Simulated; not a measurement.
# Quasi-harmonic thermodynamics of TiCo (Pm-3m)

How much does TiCo expand with temperature? The starting cell is a computed one from a database.

Method: DFT PBE, scalar-relativistic, plane waves, PAW.

## 1. The starting structure

It takes space group Pm-3m (No. 221, cubic). Conventional cell: a = 2.986 Å, b = 2.986 Å, c = 2.986 Å, α = 90.00°, β = 90.00°, γ = 90.00°. Nearest to Ti lie 8 Co at 2.59 Å. Nearest to Co lie 8 Ti at 2.59 Å. Farther neighbours are not listed.

## 2. A first coarse run

A cheap single point shows whether the cell is a metal or an insulator and how far it is from rest; that sets the k-mesh and the occupations of what follows.

Contents of input.yaml:

```yaml
crystal:
  lattice:
    - [2.98611099, 0.0, 0.0]
    - [0.0, 2.98611099, 0.0]
    - [0.0, 0.0, 2.98611099]
  atoms:
    - { symbol: Ti, position: [0.0, 0.0, 0.0], spin: -1.0 }
    - { symbol: Co, position: [0.5, 0.5, 0.5], spin: 3.0 }
kpoints:
  mp_grid: { grid: [6, 6, 6] }
hamiltonian:
  xc: pbe
scf:
  occupations: { method: gaussian, width: 0.1 }
  lower_state_search: "off"
output:
  forces: true
  stress: true
  eigenvalues: true
  populations: true
magnetization:
  spin_polarized: true
```

Run with:

```
> dft run input.yaml --threads 4 --pin off --max-ram 8192MiB --backend cpu --events-out ev --progress --plain --runs-dir out
```

Numbers of over 12 decimals in the logs are rounded to 6 here.

Log:

```text
Engine: dft, aarch64-unknown-linux-gnu
Pseudopotentials: kind: paw
Pseudopotential: Ti, paw, valence charge 12, recommended cutoff 420 eV (normal), Ti.paw
Pseudopotential: Co, paw, valence charge 17, recommended cutoff 420 eV (normal), Co.paw
Functional definition: PBE
  parameter kappa = 0.804
  parameter beta = 0.066725
  exchange = pbe_x(kappa = kappa, mu = beta*pi^2/3)
  correlation = pbe_c(beta = beta)
Crystal: 2 atoms, lattice volume = 26.627 Å³
Basis set: ecut = 420 eV, 485 PW (Γ), exchange–correlation on 40×40×40 points (8 copies of the dense FFT grid, shifted against one another)
Bands: 21, of which v1, the nominal top of the filled ones, is band 15 counted from 1 (14 counted from 0)
Symmetry: 48 space group operations
Space group: Pm-3m (ITA 221), of the structure as read, at distance tolerance 3.0e-5 Å
Magnetic group: BNS 221.92 (UNI 1594), of the structure as read, at distance tolerance 3.0e-5 Å
k-points: 20 of 216
Non-local potential: Ti, projectors of the file, l = 0: 3, l = 1: 2, l = 2: 3, l = 3: 1
Non-local potential: Co, projectors of the file, l = 0: 3, l = 1: 2, l = 2: 3, l = 3: 1
PAW form: soft (Blöchl's): semilocal exchange-correlation on the pseudo side does not see the compensation charge
PAW one-centre angular grid: Ti, 590 points (default); XC on 64 Gauss nodes
PAW one-centre angular grid: Co, 590 points (default); XC on 64 Gauss nodes
Initial density: superposition of atomic densities (chi_scale 0.1, normalization cell)
Starting moments: Σ|m| = 4 μB on 2 of 2 sites
Initial wavefunctions: pseudopotential atomic-orbital guess
Functional: x = pbe(κ = 0.804, μ = 0.219515), c = pbe(β = 0.066725)
SCF iter   1: F=—  HF=-7626.601180 eV  |F-HF|=—  |Δ(HF+E_count)|=         —  Δρ=1.95e-1 (↑8.78e-2 ↓1.95e-1)  dr2=5.93e0  dr2_m=4.56e0  M=0.819 μB ∫|m|=1.665 μB  β_m=0.30  ethr=3.10e-3  ⟨swp⟩=3.8  Hψ=3098  notcnv=0
preconditioner: auto → none  [metal: Δε(μ)=0.029 eV  Ē_g=6.874 eV  σ=0.100 eV  W_gap=0.16  n_scr=6 (ndim 8)  ℏωp=25.9 eV  f_vac=0.000  D(μ)=1.63/eV (n_scr^D=18)  sad-step TF]
SCF iter   2: F=—  HF=-7626.529223 eV  |F-HF|=—  |Δ(HF+E_count)|=   7.20e-2  Δρ=1.24e-1 (↑1.24e-1 ↓3.86e-2)  dr2=2.40e0  dr2_m=1.07e0  M=0.991 μB ∫|m|=2.179 μB  β_m=0.30  ethr=3.10e-3  ⟨swp⟩=2.5  Hψ=1668  notcnv=0  defer=50
SCF iter   3: F=—  HF=-7626.408348 eV  |F-HF|=—  |Δ(HF+E_count)|=   1.21e-1  Δρ=9.23e-2 (↑4.85e-2 ↓9.23e-2)  dr2=7.36e-1  dr2_m=1.18e0  M=0.888 μB ∫|m|=1.777 μB  β_m=0.30  ethr=3.10e-3  ⟨swp⟩=2.2  Hψ=1453  notcnv=0  defer=54
SCF iter   4: F=—  HF=-7626.453279 eV  |F-HF|=—  |Δ(HF+E_count)|=   4.49e-2  Δρ=5.33e-2 (↑5.33e-2 ↓3.86e-2)  dr2=6.04e-2  dr2_m=5.01e-1  M=0.890 μB ∫|m|=1.854 μB  β_m=0.30  ethr=2.54e-3  ⟨swp⟩=2.1  Hψ=1254  notcnv=0  defer=54
SCF iter   5: F=—  HF=-7626.512160 eV  |F-HF|=—  |Δ(HF+E_count)|=   5.89e-2  Δρ=5.01e-2 (↑3.24e-2 ↓5.01e-2)  dr2=1.02e-1  dr2_m=4.12e-1  M=0.876 μB ∫|m|=1.694 μB  β_m=0.30  ethr=2.08e-4  ⟨swp⟩=2.1  Hψ=1488  notcnv=0  defer=54
SCF iter   6: F=—  HF=-7626.538172 eV  |F-HF|=—  |Δ(HF+E_count)|=   2.60e-2  Δρ=3.23e-2 (↑3.23e-2 ↓2.94e-2)  dr2=3.43e-3  dr2_m=2.32e-1  M=0.871 μB ∫|m|=1.667 μB  β_m=0.30  ethr=2.08e-4  ⟨swp⟩=2.3  Hψ=1222  notcnv=0  defer=50
SCF iter   7: F=—  HF=-7626.558703 eV  |F-HF|=—  |Δ(HF+E_count)|=   2.05e-2  Δρ=2.71e-2 (↑2.54e-2 ↓2.71e-2)  dr2=8.37e-4  dr2_m=1.68e-1  M=0.866 μB ∫|m|=1.591 μB  β_m=0.30  ethr=1.18e-5  ⟨swp⟩=2.0  Hψ=1020  notcnv=0  defer=50
SCF iter   8: F=—  HF=-7626.572510 eV  |F-HF|=—  |Δ(HF+E_count)|=   1.38e-2  Δρ=2.27e-2 (↑2.13e-2 ↓2.27e-2)  dr2=6.06e-4  dr2_m=1.18e-1  M=0.862 μB ∫|m|=1.532 μB  β_m=0.30  ethr=2.89e-6  ⟨swp⟩=2.6  Hψ=1317  notcnv=0  defer=50
SCF iter   9: F=—  HF=-7626.581892 eV  |F-HF|=—  |Δ(HF+E_count)|=   9.38e-3  Δρ=1.99e-2 (↑1.76e-2 ↓1.99e-2)  dr2=1.53e-3  dr2_m=8.57e-2  M=0.857 μB ∫|m|=1.478 μB  β_m=0.30  ethr=2.09e-6  ⟨swp⟩=2.1  Hψ=1108  notcnv=0  defer=50
Mixer restart at iter 9: flushing history
spin-set hold released at iteration 9 (site moments contracting): the magnetisation degrees of freedom join the quasi-Newton model from the next iteration; the mixer history was flushed
[...]
SCF iter  19: F=—  HF=-7626.613702 eV  |F-HF|=—  |Δ(HF+E_count)|=   1.26e-3  Δρ=6.21e-4 (↑6.21e-4 ↓5.42e-4)  dr2=3.85e-5  dr2_m=5.23e-5  M=0.387 μB ∫|m|=0.699 μB  β_m=0.56  ethr=1.30e-6  ⟨swp⟩=2.1  Hψ=1451  notcnv=0  defer=46
SCF iter  20: F=—  HF=-7626.613757 eV  |F-HF|=—  |Δ(HF+E_count)|=   5.52e-5  Δρ=7.34e-4 (↑3.84e-4 ↓7.34e-4)  dr2=2.13e-4  dr2_m=2.53e-5  M=0.394 μB ∫|m|=0.706 μB  β_m=0.56  ethr=1.33e-7  ⟨swp⟩=1.9  Hψ=1244  notcnv=0  defer=46
SCF iter  21: F=—  HF=-7626.613770 eV  |F-HF|=—  |Δ(HF+E_count)|=   1.30e-5  Δρ=1.53e-3 (↑5.98e-4 ↓1.53e-3)  dr2=8.77e-4  dr2_m=1.05e-4  M=0.384 μB ∫|m|=0.691 μB  β_m=0.40  ethr=1.33e-7  ⟨swp⟩=2.5  Hψ=1410  notcnv=0  defer=46  recentre
SCF iter  22: F=—  HF=-7626.613759 eV  |F-HF|=—  |Δ(HF+E_count)|=   1.11e-5  Δρ=1.65e-4 (↑9.68e-5 ↓1.65e-4)  dr2=3.57e-6  dr2_m=3.47e-6  M=0.387 μB ∫|m|=0.694 μB  β_m=0.70  ethr=1.33e-7  ⟨swp⟩=2.4  Hψ=1221  notcnv=0  defer=46
SCF iter  23: F=—  HF=-7626.613760 eV  |F-HF|=—  |Δ(HF+E_count)|=   1.17e-6  Δρ=3.71e-4 (↑1.53e-4 ↓3.71e-4)  dr2=2.23e-5  dr2_m=1.41e-5  M=0.395 μB ∫|m|=0.705 μB  β_m=0.70  ethr=1.23e-8  ⟨swp⟩=2.4  Hψ=1415  notcnv=0  defer=46
SCF iter  24: F=—  HF=-7626.613761 eV  |F-HF|=—  |Δ(HF+E_count)|=   5.46e-7  Δρ=2.33e-4 (↑1.19e-4 ↓2.33e-4)  dr2=6.05e-6  dr2_m=6.85e-6  M=0.386 μB ∫|m|=0.694 μB  β_m=0.85  ethr=1.23e-8  ⟨swp⟩=2.4  Hψ=1440  notcnv=0  defer=46
SCF iter  25: F=—  HF=-7626.613764 eV  |F-HF|=—  |Δ(HF+E_count)|=   3.46e-6  Δρ=6.93e-5 (↑4.10e-5 ↓6.93e-5)  dr2=5.53e-7  dr2_m=6.74e-7  M=0.389 μB ∫|m|=0.698 μB  β_m=0.49  ethr=1.23e-8  ⟨swp⟩=2.0  Hψ=1048  notcnv=0  defer=46
iter 26 did not close the SCF: its close was put off for a magnetic moment that had not settled (scf_convergence_deferred on its scf_iter line)
SCF iter  26: F=-7626.613765 eV  HF=-7626.613765 eV  |F-HF|=1.11e-9  |Δ(HF+E_count)|=   3.75e-7  Δρ=1.02e-5 (↑6.03e-6 ↓1.02e-5)  dr2=3.74e-9  dr2_m=1.57e-8  M=0.390 μB ∫|m|=0.699 μB  β_m=0.42  ethr=3.45e-10  ⟨swp⟩=7.7  Hψ=3683  notcnv=0
SCF iter  27: F=-7626.613765 eV  HF=-7626.613765 eV  |F-HF|=1.05e-10  |Δ(HF+E_count)|=   1.33e-8  Δρ=2.46e-6 (↑1.22e-6 ↓2.46e-6)  dr2=3.59e-10  dr2_m=8.09e-10  M=0.390 μB ∫|m|=0.699 μB  ethr=1.29e-11  ⟨swp⟩=1.4  Hψ=2397  notcnv=0
SCF 1 converged in 27 iterations: F = -7626.613765 eV  dr2 = 3.59e-10
  greatest PAW one-centre occupation: 1.000 electrons in one spin orbital (limit 2), on the Co atom at site 1 (counted from 0), in its partial waves of l = 1
SCF converged after 27 iterations
Magnetization: 0.3904 μB (14.6952 up, 14.3048 down)
Absolute magnetization: 0.6994 μB (∫|ρ↑−ρ↓|, with the PAW one-centre terms)
Spin contamination: 0.0359 ħ² per cell (⟨S²⟩ above its minimum at these occupations)
Per-site moments (μB) at R_I (Å): [(-0.086056, 1.066745), (0.543238, 1.066745)]
Free energy (F): -7626.613765 eV
Harris-Foulkes:  -7626.613765 eV  (|F-HF|=1.05e-10)
Internal energy: -7626.602409 eV  (E = F + TS)
E sigma→0 (E₀):  -7626.608087 eV
Entropy (-TS):   -0.011356 eV (-5.678 meV/atom)
Fermi energy:    16.670906 eV
--- Per-component energies (eV) ---
  E_band       = -403.802246
  E_kinetic    = 729.380940
  E_local      = -3885.014356  (includes V_loc(G=0)·N_el)
  E_nonlocal   = 460.133489
  E_hartree    = 1640.525877
  E_xc         = -257.629560
  E_vxc        = -328.668311  (∫ρ·V_xc dr)
  E_paw        = -2562.949537  (= ΣΔE_a)
  E_vpaw       = -660.687361  (= ΣTr[D̂ρ^β])
  E_aug_tail   = 0.000176  (compensation charges beyond the density's cutoff)
  E_ewald      = -3751.049440
  E_smearing   = -0.011356  (= −TS)
  E_closure    = -0.000000  (closes the sum)
  Σ components = -7626.613765   (vs F -7626.613765, Δ=0.00e0)
--- Forces (eV/Å), atoms counted from 1 ---
  atom   1  Ti    -0.00000000     0.00000000    -0.00000000
  atom   2  Co     0.00000000    -0.00000000     0.00000000
  max |Σ_I F_I| component: 1.21e-28 eV/Å
--- Stress (GPa, compression-positive) ---
       -1.882673       0.000000       0.000000
        0.000000      -1.882673       0.000000
        0.000000       0.000000      -1.882673
  P = ⅓ Tr σ = -1.8827 GPa (-18.827 kbar)
--- Band table (eV; the first three rows and the last of 40) ---
  k-point 0 ↑: bands = [... 11 lower, 14.9790, 14.9790, 14.9790, 17.2719, 17.2719, 19.3410, 19.3410, 19.3410, ... 2 higher]
  k-point 1 ↑: bands = [... 11 lower, 14.9436, 14.9436, 15.0676, 17.0191, 17.3453, 18.7020, 18.7020, 19.2319, ... 2 higher]
  k-point 2 ↑: bands = [... 11 lower, 14.8927, 14.8927, 15.2602, 16.3828, 17.0646, 17.7170, 17.7170, 18.9978, ... 2 higher]
  k-point 19 ↓: bands = [... 11 lower, 14.4942, 14.4942, 14.4942, 16.4607, 16.4607, 19.7063, 19.7063, 23.7393, ... 2 higher]
--- Löwdin populations: 2 sites ---
  site symbol       q [e]    m [muB]
     0     Ti     11.8036    -0.1282
     1     Co     16.8394     0.5465
  spilling = 0.012310 (of n_electrons = 29.000000)
```

Run time: 1.9 s. Hardware: 4 threads of Arm Neoverse V1, shared host; peak memory 0.3 GiB; 5 s of CPU time.

This step gave:

```yaml
magnetization: 0.3904 μB
absolute_magnetization: 0.6994 μB
site_moments: -0.08606, 0.5432 μB
pressure: -1.883 GPa
volume_per_atom: 13.31 Å³/atom
gap_on_the_k_mesh: 0 eV
```

Site moment by atom:

```tsv
atom	site moment (μB)
Ti1	-0.086
Co2	0.543
```

The start is under -1.9 GPa at this level and looks like a metal on this mesh.

## 3. Relaxation

The vibrations must be taken about the equilibrium of this functional, not about the starting cell, so the structure is relaxed.

input.yaml, the sections that differ from step 2:

```yaml
crystal:
  lattice:
    - [2.98611099, 0.0, 0.0]
    - [0.0, 2.98611099, 0.0]
    - [0.0, 0.0, 2.98611099]
  atoms:
    - { symbol: Ti, position: [0.0, 0.0, 0.0] }
    - { symbol: Co, position: [0.5, 0.5, 0.5], spin: 0.6 }
kpoints:
  mp_grid: { grid: [14, 14, 14] }
output:
  forces: true
  stress: true
  eigenvalues: true
  populations: true
  write_density: true
  write_potential: true
  elf: true
  volumetric_format: npy
relax:
  adjacent_minimum: "off"
  f_tol: 0.005
  max_steps: 80
  cell: { stress_tol: 0.05 }
# hamiltonian, scf, magnetization: as in step 2
```

Log:

```text
[...]
Crystal: 2 atoms, lattice volume = 26.627 Å³
Basis set: ecut = 420 eV, 485 PW (Γ), exchange–correlation on 40×40×40 points (8 copies of the dense FFT grid, shifted against one another)
Bands: 19, of which v1, the nominal top of the filled ones, is band 15 counted from 1 (14 counted from 0)
Symmetry: 48 space group operations
[...]
k-points: 120 of 2744
[...]
Starting moments: Σ|m| = 0.6 μB on 1 of 2 sites
[...]
SCF iter   1: F=—  HF=-7627.894085 eV  |F-HF|=—  |Δ(HF+E_count)|=         —  Δρ=1.28e-1 (↑7.86e-2 ↓1.28e-1)  dr2=1.29e1  dr2_m=2.50e-1  M=0.134 μB ∫|m|=0.244 μB  β_m=0.30  ethr=3.10e-3  ⟨swp⟩=3.4  Hψ=17326  notcnv=0
[...]
SCF iter  28: F=-7626.626576 eV  HF=-7626.626576 eV  |F-HF|=1.77e-10  |Δ(HF+E_count)|=   1.44e-8  Δρ=2.67e-6 (↑1.65e-6 ↓2.67e-6)  dr2=3.70e-10  dr2_m=1.11e-9  M=0.887 μB ∫|m|=1.107 μB  ethr=1.69e-12  ⟨swp⟩=4.2  Hψ=23098  notcnv=0
SCF 1 converged in 28 iterations: F = -7626.626576 eV  dr2 = 3.70e-10
[...]
relax step   1: F+E_penalty+E_count = -7626.62657632 eV  Δ(F+E_penalty+E_count) = +0.000e0 eV  max|allowed force component| = 1.302e-28 eV/Å  Δτ_max = 0.0000 Å  P = -0.091 GPa  Ω = 26.627 Å³  (28 SCF iters, dr2 threshold 1.00e-7 eV, accepted)
Crystal: 2 atoms, lattice volume = 26.613 Å³
[...]
Starting moments: Σ|m| = 0.6 μB on 1 of 2 sites; this step starts from the density that it was given
[...]
iter 1 solved again at ethr=5.98e-9 eV; its pass at ethr=3.10e-3 eV (dr2=1.73e-6 eV) is discarded
[...]
SCF iter   7: F=-7626.626588 eV  HF=-7626.626588 eV  |F-HF|=1.78e-8  |Δ(HF+E_count)|=  9.67e-10  Δρ=4.91e-6 (↑4.91e-6 ↓4.89e-6)  dr2=2.00e-8  dr2_m=3.14e-11  M=0.887 μB ∫|m|=1.106 μB  ethr=7.18e-11  ⟨swp⟩=6.0  Hψ=20696  notcnv=0
SCF 2 converged in 7 iterations: F = -7626.626588 eV  dr2 = 2.00e-8
relax step   2: F+E_penalty+E_count = -7626.62658785 eV  Δ(F+E_penalty+E_count) = -1.153e-5 eV  max|allowed force component| = 1.315e-29 eV/Å  Δτ_max = 0.0000 Å  P = -0.005 GPa  Ω = 26.613 Å³  energy of the carried Pulay correction = +7.324e-6 eV  (7 SCF iters, dr2 threshold 2.08e-8 eV, accepted)
[...]
SCF iter   6: F=-7626.626586 eV  HF=-7626.626586 eV  |F-HF|=0.00e0  |Δ(HF+E_count)|=  7.28e-12  Δρ=1.18e-7 (↑1.18e-7 ↓1.15e-7)  dr2=2.66e-13  dr2_m=3.19e-12  M=0.887 μB ∫|m|=1.106 μB  ethr=1.00e-12  ⟨swp⟩=4.7  Hψ=16705  notcnv=0
SCF 3 converged in 6 iterations: F = -7626.626586 eV  dr2 = 2.66e-13
relax step   3: F+E_penalty+E_count = -7626.62658623 eV  Δ(F+E_penalty+E_count) = +1.617e-6 eV  max|allowed force component| = 3.760e-29 eV/Å  Δτ_max = 0.0000 Å  P = -0.005 GPa  Ω = 26.613 Å³  stress off target by 5.47e-3 GPa  SCF on the basis re-selected at this cell (its energy is not comparable with the rows above)  (6 SCF iters)
basis re-selected at this cell: Δ(F+E_penalty+E_count) = +1.617e-6 eV, ΔP = -0.000 GPa vs the last step (what re-selecting the basis moved, of the pressure what is left beyond the Pulay correction that the steps carried, after the strain that the cell walked since its last selection, with what the two solves' SCF thresholds leave and, on support functions, any second-order correction that the steps lacked; it is no m [...]
SCF converged after 6 iterations
Magnetization: 0.8867 μB (14.9433 up, 14.0567 down)
Absolute magnetization: 1.1112 μB (∫|ρ↑−ρ↓|, with the PAW one-centre terms)
[...]
Per-site moments (μB) at R_I (Å): [(-0.032311, 1.066557), (0.988944, 1.066557)]
Free energy (F): -7626.626586 eV
[...]
Internal energy: -7626.617087 eV  (E = F + TS)
E sigma→0 (E₀):  -7626.621836 eV
Entropy (-TS):   -0.009499 eV (-4.750 meV/atom)
Fermi energy:    16.652188 eV
[...]
--- Stress (GPa, compression-positive) ---
       -0.005468       0.000000      -0.000000
        0.000000      -0.005468      -0.000000
       -0.000000      -0.000000      -0.005468
  P = ⅓ Tr σ = -0.0055 GPa (-0.055 kbar)
--- Band table (eV; the first three rows and the last of 240) ---
  k-point 0 ↑: bands = [... 11 lower, 14.7682, 14.7682, 14.7682, 17.1450, 17.1450, 19.3527, 19.3527, 19.3527]
  k-point 1 ↑: bands = [... 11 lower, 14.7604, 14.7604, 14.7842, 17.1016, 17.1629, 19.2136, 19.2136, 19.3328]
  k-point 2 ↑: bands = [... 11 lower, 14.7395, 14.7395, 14.8298, 16.9749, 17.2006, 18.8604, 18.8604, 19.2761]
  k-point 119 ↓: bands = [... 11 lower, 14.5509, 14.5509, 14.5509, 16.7422, 16.7422, 19.8136, 19.8136, 23.7924]
--- Relaxed structure (2 steps of the walk, 2 accepted, 1 SCFs on fresh bases) ---
  F+E_penalty+E_count = -7626.62658623 eV   max|allowed force component| = 3.760e-29 eV/Å   (the final SCF, on the basis selected at the relaxed cell)
  cell:  # Å, volume = 26.6127 Å³
    - [2.985586, 0, 0]
    - [0, 2.985586, 0.0]
    - [0, 0.0, 2.985586]
  atoms:
    - { symbol: Ti, position: [0, 0, 0] }
    - { symbol: Co, position: [0.5, 0.5, 0.5] }
--- Löwdin populations: 2 sites ---
  site symbol       q [e]    m [muB]
     0     Ti     11.8329    -0.0454
     1     Co     16.8081     0.9734
  spilling = 0.012377 (of n_electrons = 29.000000)
```

Elapsed: 10 s, on 4 threads; peak memory 0.42 GiB; 38 s of CPU time.

Little changed from the start: no atom moved by 0.005 Å and no cell edge by 0.1 %.

Numbers from this step:

| Item | Value |
| --- | --- |
| magnetization | 0.8867 μB |
| absolute magnetization | 1.111 μB |
| site moments | -0.03231, 0.9889 μB |
| pressure | -0.005468 GPa |

Site moment by atom:

```tsv
atom	site moment (μB)
Ti1	-0.032
Co2	0.989
```

Spin density in the ac plane at fractional y = 0.500, with atoms of Co within 0.2 Å of it.

Ten even steps from '_' (0.0 e/Å³) to '@' (3.0 e/Å³):
```
______________________________
______________________________
______________________________
______________________________
______________::::____________
____________..====..__________
__________::==@@@@==::________
__________::==@@@@==::________
____________..====..__________
______________::::____________
______________________________
______________________________
______________________________
______________________________
______________________________
```
Columns run along a (3.0 Å), rows up along c (3.0 Å). Atoms in or near the plane, at fractional coordinates: Co at (0.50, 0.50).

Valence density in the ac plane at fractional y = 0.500, with atoms of Co within 0.2 Å of it. It is the smooth field of the valence electrons, not physical close to the nuclei.

Ten steps, logarithmic in the rise over the least value, from '_' (0 e/Å³) to '@' (43 e/Å³):
```
______________________________
______________________________
____________........__________
________....::----::....______
________..--==++++==--..______
______..::==##%%%%##==::..____
______..--++%%@@@@%%++--..____
______..--++%%@@@@%%++--..____
______..::==##%%%%##==::..____
________..--==++++==--..______
________....::----::....______
____________........__________
______________________________
______________________________
______________________________
```
Columns run along a (3.0 Å), rows up along c (3.0 Å). Atoms in or near the plane, at fractional coordinates: Co at (0.50, 0.50).

ELF in the ac plane at fractional y = 0.500, with atoms of Co within 0.2 Å of it. It is the smooth field of the valence electrons, not physical close to the nuclei.

Values, 15 rows by 15 columns:
```
0.24 0.26 0.33 0.40 0.44 0.44 0.41 0.38 0.38 0.41 0.44 0.44 0.40 0.33 0.26
0.31 0.33 0.37 0.40 0.38 0.31 0.23 0.19 0.19 0.23 0.31 0.38 0.40 0.37 0.33
0.39 0.40 0.40 0.36 0.27 0.19 0.15 0.13 0.13 0.15 0.19 0.27 0.36 0.40 0.40
0.45 0.44 0.38 0.27 0.20 0.19 0.20 0.21 0.21 0.20 0.19 0.20 0.27 0.38 0.44
0.48 0.44 0.31 0.19 0.19 0.28 0.43 0.56 0.56 0.43 0.28 0.19 0.19 0.31 0.44
0.48 0.41 0.23 0.15 0.20 0.43 0.75 0.90 0.90 0.75 0.43 0.20 0.15 0.23 0.41
0.47 0.38 0.19 0.13 0.21 0.56 0.90 0.97 0.97 0.90 0.56 0.21 0.13 0.19 0.38
0.47 0.38 0.19 0.13 0.21 0.56 0.90 0.97 0.97 0.90 0.56 0.21 0.13 0.19 0.38
0.48 0.41 0.23 0.15 0.20 0.43 0.75 0.90 0.90 0.75 0.43 0.20 0.15 0.23 0.41
0.48 0.44 0.31 0.19 0.19 0.28 0.43 0.56 0.56 0.43 0.28 0.19 0.19 0.31 0.44
0.45 0.44 0.38 0.27 0.20 0.19 0.20 0.21 0.21 0.20 0.19 0.20 0.27 0.38 0.44
0.39 0.40 0.40 0.36 0.27 0.19 0.15 0.13 0.13 0.15 0.19 0.27 0.36 0.40 0.40
0.31 0.33 0.37 0.40 0.38 0.31 0.23 0.19 0.19 0.23 0.31 0.38 0.40 0.37 0.33
0.24 0.26 0.33 0.40 0.44 0.44 0.41 0.38 0.38 0.41 0.44 0.44 0.40 0.33 0.26
0.21 0.24 0.31 0.39 0.45 0.48 0.48 0.47 0.47 0.48 0.48 0.45 0.39 0.31 0.24
```
Columns run along a (3.0 Å), rows up along c (3.0 Å). Atoms in or near the plane, at fractional coordinates: Co at (0.50, 0.50).

(Continued in part 2 of 3.)

[Logs are printed without paths, hosts, clocks, repeated set-up lines and the standing remarks that a program may print on its own settings, such as how far it seeks lower states.]

[Hosts, paths, dates, database ids (printed as entryN), source tags and the programs' standing remarks are cut or masked in the printed files.]

[A step with changed settings may run another functional than the one named; its input shows which.]

[Pressures of single members of a volume series are the stress at the run's cutoff; with an incomplete basis they can lie off −dE/dV of the same runs, and they are not shown converged.]
